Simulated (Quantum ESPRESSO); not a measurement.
# Bands by layer and vacuum level of bilayer T-PtS2, part 3 of 3

Aim: the bands that angle-resolved photoemission would see on bilayer T-PtS2, and the vacuum level. Spin–orbit coupling is left out of the bands unless a step names it.

Quantum ESPRESSO 7.5; DFT, PBE, plane waves, ultrasoft GBRV pseudopotentials, scalar-relativistic.

So far. Step 2 (The crystal that the slab is cut from: self-consistent …): At this level the gap is 0.84 eV on the k-mesh of the self-consistent run, which can miss the band edges.

**9. Bands by layer (continued)**

A(k,E), top over k along the path and E. Zero: valence-band maximum.

Ten even steps from '_' (0.03 eV⁻¹) to '@' (2.56 eV⁻¹), each cell a mean:
```
__________________::::------::::..__..::::::::::::::________
______________________......________________________________
____________________________________________________________
____________________________________________________________
____________________..::----....__________..........________
::::::::::......::--====----==--::::::----========--::::::::
--------------==----::______..----::::::::::::..::--====--::
--::::::::::::::..______________..::::....____________..::--
____________________________________________________________
__________......::..............::....______________________
__....::::::--==++====------====++==--::..______________..__
++==--::::==++++==--==++++++==--==++**++--::......::----==++
--====--====::....::--==--====::....::==**++--::--========--
..::--++++--::::----::........::--::::::==**@@@@**==--::....
++++**==------::..................::------++%%@@@@%%##**++++
--::......__......==**######**==--::::--====::::::==::::----
##**++==----==++**++--::..::::==++------::::::::::--++****##
::::--++++++++--....__________..::----------==========--::::
..::--========--::::::........::::--====--------::::::----..
##**====++++******++==========++********++==------------++##
----------::::--==++**######**++==--------....____....------
______________________......____________..::--::::--::..____
```
Columns: k along the path (Å⁻¹) from 0 to 2.79; rows upwards: E (eV) from -7.28 to 5.26.

A(k,E), middle over k along the path and E. Zero: valence-band maximum.

Values in eV⁻¹, 12 rows by 16 columns, each cell a mean:
```
0.06 0.06 0.04 0.04 0.04 0.19 0.43 0.30 0.10 0.13 0.35 0.45 0.46 0.34 0.09 0.06
0.03 0.03 0.03 0.03 0.04 0.06 0.11 0.09 0.05 0.05 0.06 0.07 0.08 0.06 0.04 0.03
0.13 0.14 0.13 0.12 0.17 0.53 0.90 0.72 0.37 0.28 0.32 0.43 0.50 0.35 0.21 0.13
0.68 0.68 0.75 0.83 0.88 0.65 0.30 0.47 0.76 0.67 0.62 0.57 0.52 0.64 0.71 0.68
0.23 0.23 0.24 0.24 0.28 0.25 0.15 0.20 0.26 0.27 0.17 0.08 0.06 0.08 0.13 0.22
0.12 0.23 0.36 0.57 0.85 0.96 1.07 1.02 0.92 0.67 0.35 0.14 0.08 0.09 0.13 0.12
0.63 0.55 0.72 0.96 0.81 0.94 1.18 1.09 0.81 0.98 1.02 0.65 0.49 0.60 0.63 0.63
0.62 0.83 0.69 0.43 0.53 0.53 0.39 0.45 0.59 0.51 0.62 1.02 1.22 0.81 0.70 0.60
0.74 0.38 0.26 0.27 0.45 0.52 0.45 0.48 0.49 0.39 0.47 0.60 0.58 0.82 0.66 0.76
0.58 0.83 0.99 0.94 0.53 0.16 0.11 0.13 0.33 0.60 0.57 0.63 0.75 0.83 0.88 0.57
1.14 0.96 0.94 0.89 0.75 0.63 0.55 0.59 0.70 0.87 0.98 0.79 0.65 0.60 0.73 1.12
0.50 0.56 0.41 0.33 0.38 0.49 0.55 0.52 0.43 0.35 0.41 0.52 0.47 0.52 0.60 0.51
```
Columns: k along the path (Å⁻¹) from 0 to 2.79; rows upwards: E (eV) from -7.28 to 5.26.

Peaks of A(k,E) at the labelled points: for each region the eleven nearest the zero at most, each over 6 % of that point's highest, and the highest may be left out; weight and spread sum the levels within three half widths or 0.3 eV, so near peaks share levels. Peaks of the spectral function, the first 40 of 82 rows:

| point | weight on | E (eV) | A (1/eV) | weight near the peak | rms spread of levels (eV) |
| --- | --- | --- | --- | --- | --- |
| K | total | -6.02 | 7.296 | 6 | 0.142 |
| K | total | -4.22 | 6.415 | 4 | 0.048 |
| K | total | -3.26 | 5.039 | 4 | 0.224 |
| K | total | -2.8 | 2.627 | 4 | 0.224 |
| K | total | -1.6 | 4.444 | 4 | 0.15 |
| K | total | -1.38 | 4.414 | 4 | 0.15 |
| K | total | 1.14 | 3.474 | 2 | 0 |
| K | total | 1.86 | 3.45 | 2 | 0 |
| K | top | -5.96 | 2.589 | 2.134 | 0.144 |
| K | top | -4.22 | 2.56 | 1.603 | 0.048 |
| K | top | -3.24 | 1.999 | 1.467 | 0.2 |
| K | top | -1.6 | 1.792 | 1.641 | 0.15 |
| K | top | -1.38 | 1.827 | 1.641 | 0.15 |
| K | top | 1.14 | 1.356 | 0.787 | 0 |
| K | top | 1.86 | 1.216 | 0.698 | 0 |
| K | middle | -6.08 | 2.552 | 1.92 | 0.118 |
| K | middle | -4.22 | 1.39 | 0.851 | 0.047 |
| K | middle | -3.3 | 1.208 | 1.171 | 0.266 |
| K | middle | -2.78 | 0.961 | 1.171 | 0.266 |
| K | middle | -1.62 | 0.966 | 0.806 | 0.149 |
| K | middle | 1.14 | 0.85 | 0.478 | 0 |
| K | middle | 1.86 | 1.098 | 0.65 | 0 |
| Γ | total | -6.34 | 7.756 | 5 | 0.048 |
| Γ | total | -5.68 | 2.317 | 1 | 0 |
| Γ | total | -3.62 | 6.517 | 4 | 0.007 |
| Γ | total | -2.14 | 2.277 | 3 | 0.288 |
| Γ | total | -1.54 | 4.351 | 6 | 0.253 |
| Γ | total | -1.04 | 6.259 | 6 | 0.253 |
| Γ | total | -0.36 | 2.284 | 3 | 0.293 |
| Γ | total | 2.34 | 4.224 | 4 | 0.161 |
| Γ | total | 2.6 | 4.225 | 4 | 0.161 |
| Γ | total | 4.76 | 3.497 | 3 | 0.216 |
| Γ | total | 5.22 | 2.738 | 4 | 0.311 |
| Γ | top | -6.34 | 3.166 | 2.033 | 0.045 |
| Γ | top | -5.68 | 0.919 | 0.39 | 0 |
| Γ | top | -3.62 | 2.933 | 1.81 | 0.007 |
| Γ | top | -2.14 | 0.721 | 1.149 | 0.264 |
| Γ | top | -1.54 | 1.724 | 2.044 | 0.264 |
| Γ | top | -1.04 | 1.906 | 2.044 | 0.264 |
| Γ | top | -0.36 | 0.642 | 0.874 | 0.285 |

States with weight above 0.08 nearest the zero at K of the zone, within the window kept, -7.2 to 5.4 eV (levels that the program groups as degenerate share a row):

| E (eV) | weight, total | weight, top | weight, middle |
| --- | --- | --- | --- |
| -4.27 | 2.00 | 0.77 | 0.50 |
| -4.17 | 2.00 | 0.84 | 0.35 |
| -3.35 | 1.00 | 0.30 | 0.40 |
| -3.22 | 1.00 | 0.44 | 0.16 |
| -3.22 | 1.00 | 0.45 | 0.14 |
| -2.76 | 1.00 | 0.28 | 0.47 |
| -1.64 | 2.00 | 0.80 | 0.46 |
| -1.34 | 2.00 | 0.84 | 0.35 |
| 1.14 | 2.00 | 0.79 | 0.48 |
| 1.87 | 2.00 | 0.70 | 0.65 |

States with weight above 0.08 nearest the zero at Γ of the zone, within the window kept, -7.2 to 5.4 eV (levels that the program groups as degenerate share a row):

| E (eV) | weight, total | weight, top | weight, middle |
| --- | --- | --- | --- |
| -3.63 | 2.00 | 0.90 | 0.27 |
| -3.62 | 2.00 | 0.91 | 0.26 |
| -2.16 | 1.00 | 0.28 | 0.47 |
| -1.55 | 2.00 | 0.86 | 0.33 |
| -1.10 | 2.00 | 0.57 | 0.90 |
| -0.95 | 2.00 | 0.61 | 0.82 |
| -0.33 | 1.00 | 0.26 | 0.51 |
| 2.31 | 2.00 | 0.67 | 0.68 |
| 2.63 | 2.00 | 0.66 | 0.70 |
| 4.71 | 1.00 | 0.31 | 0.09 |

States with weight above 0.08 nearest the zero at M of the zone, within the window kept, -7.2 to 5.4 eV (levels that the program groups as degenerate share a row):

| E (eV) | weight, total | weight, top | weight, middle |
| --- | --- | --- | --- |
| -2.85 | 1.00 | 0.45 | 0.14 |
| -2.69 | 1.00 | 0.40 | 0.22 |
| -2.63 | 1.00 | 0.33 | 0.37 |
| -2.42 | 1.00 | 0.46 | 0.10 |
| -2.36 | 1.00 | 0.47 | 0.07 |
| -1.63 | 1.00 | 0.26 | 0.50 |
| 1.88 | 1.00 | 0.38 | 0.27 |
| 2.00 | 1.00 | 0.33 | 0.35 |
| 2.28 | 1.00 | 0.41 | 0.21 |
| 2.49 | 1.00 | 0.34 | 0.35 |

**10. Results**

```json
{"ionisation potential": "5.64 eV", "electron affinity (Kohn–Sham)": "4.73 eV"}
```

**Reading.** The valence top of bilayer T-PtS2 lies 5.64 eV below the vacuum and the lowest empty level 4.73 eV. The gap on the path is indirect, from a point between K and Γ to a point between Γ and M. At 21.2 eV the valence spectrum has its highest listed peaks within 10.8 eV at 1.4 eV (Pt 5d), 2.8 eV (Pt 5d), 4.3 eV (Pt 5d) and 5.9 eV (Pt 5d). At 1486.7 eV the valence spectrum has its highest listed peaks within 13 eV at 2.8 eV (Pt 5d), 4.3 eV (Pt 5d), 5.9 eV (Pt 5d) and 12.9 eV (S 3s). The shell named is the one with most of the intensity, cross sections included, not always the one with most states there. Spin–orbit coupling is left out, which matters for the heavy atoms here. The affinity uses the Kohn–Sham gap, which is too small, so the true affinity is lower and the true ionisation potential usually higher.

Wall times in the study that this comes from, which may hold more runs than are used here (PtS2, cutoff 544.2 eV), on shared hosts:

| program | run | level | atoms | k-mesh | hardware | wall time |
| --- | --- | --- | --- | --- | --- | --- |
| Quantum ESPRESSO's pw.x | SCF | PBE | 3 | 12×12×6 | 8 MPI ranks of Arm Neoverse N1 | 17 s |
| Quantum ESPRESSO's pw.x | states at fixed density | PBE | 3 | 12×12×8 | 8 MPI ranks of Arm Neoverse N1 | 22 s |
| Quantum ESPRESSO's projwfc.x | projections | PBE | 3 | 12×12×6 | 8 MPI ranks of Arm Neoverse N1 | 2.1 s |
| Quantum ESPRESSO's pw.x | cell relaxation | PBE+D3(BJ) | 6 | 6×6×1 | 8 MPI ranks of Arm Neoverse N1 | 3.4 min |
| Quantum ESPRESSO's pw.x | SCF | PBE | 6 | 12×12×1 | 8 MPI ranks of Arm Neoverse N1 | 61 s |
| Quantum ESPRESSO's pp.x and average.x | post-processing | PBE | 6 | 12×12×1 | 1 thread of Arm Neoverse N1 | 2.9 s |
| Quantum ESPRESSO's projwfc.x | projections | PBE | 6 | 12×12×1 | 8 MPI ranks of Arm Neoverse N1 | 1.6 s |
| Quantum ESPRESSO's pw.x | bands at fixed density | PBE | 6 | – | 8 MPI ranks of Arm Neoverse N1 | 68 s |

Each time is that of one step. Some steps read the files of earlier runs, which need not all be listed here.

[Logs are printed without paths, hosts, clocks, repeated set-up lines and the standing remarks that a program may print on its own settings, such as how far it seeks lower states.]

[Hosts, paths, dates, database ids (printed as entryN), source tags and the programs' standing remarks are cut or masked in the printed files.]

[Maps of the electrostatic potential energy from the unnamed code leave out the sawtooth potential of an applied field or a dipole correction, so their vacuum need not be flat; work functions include it.]
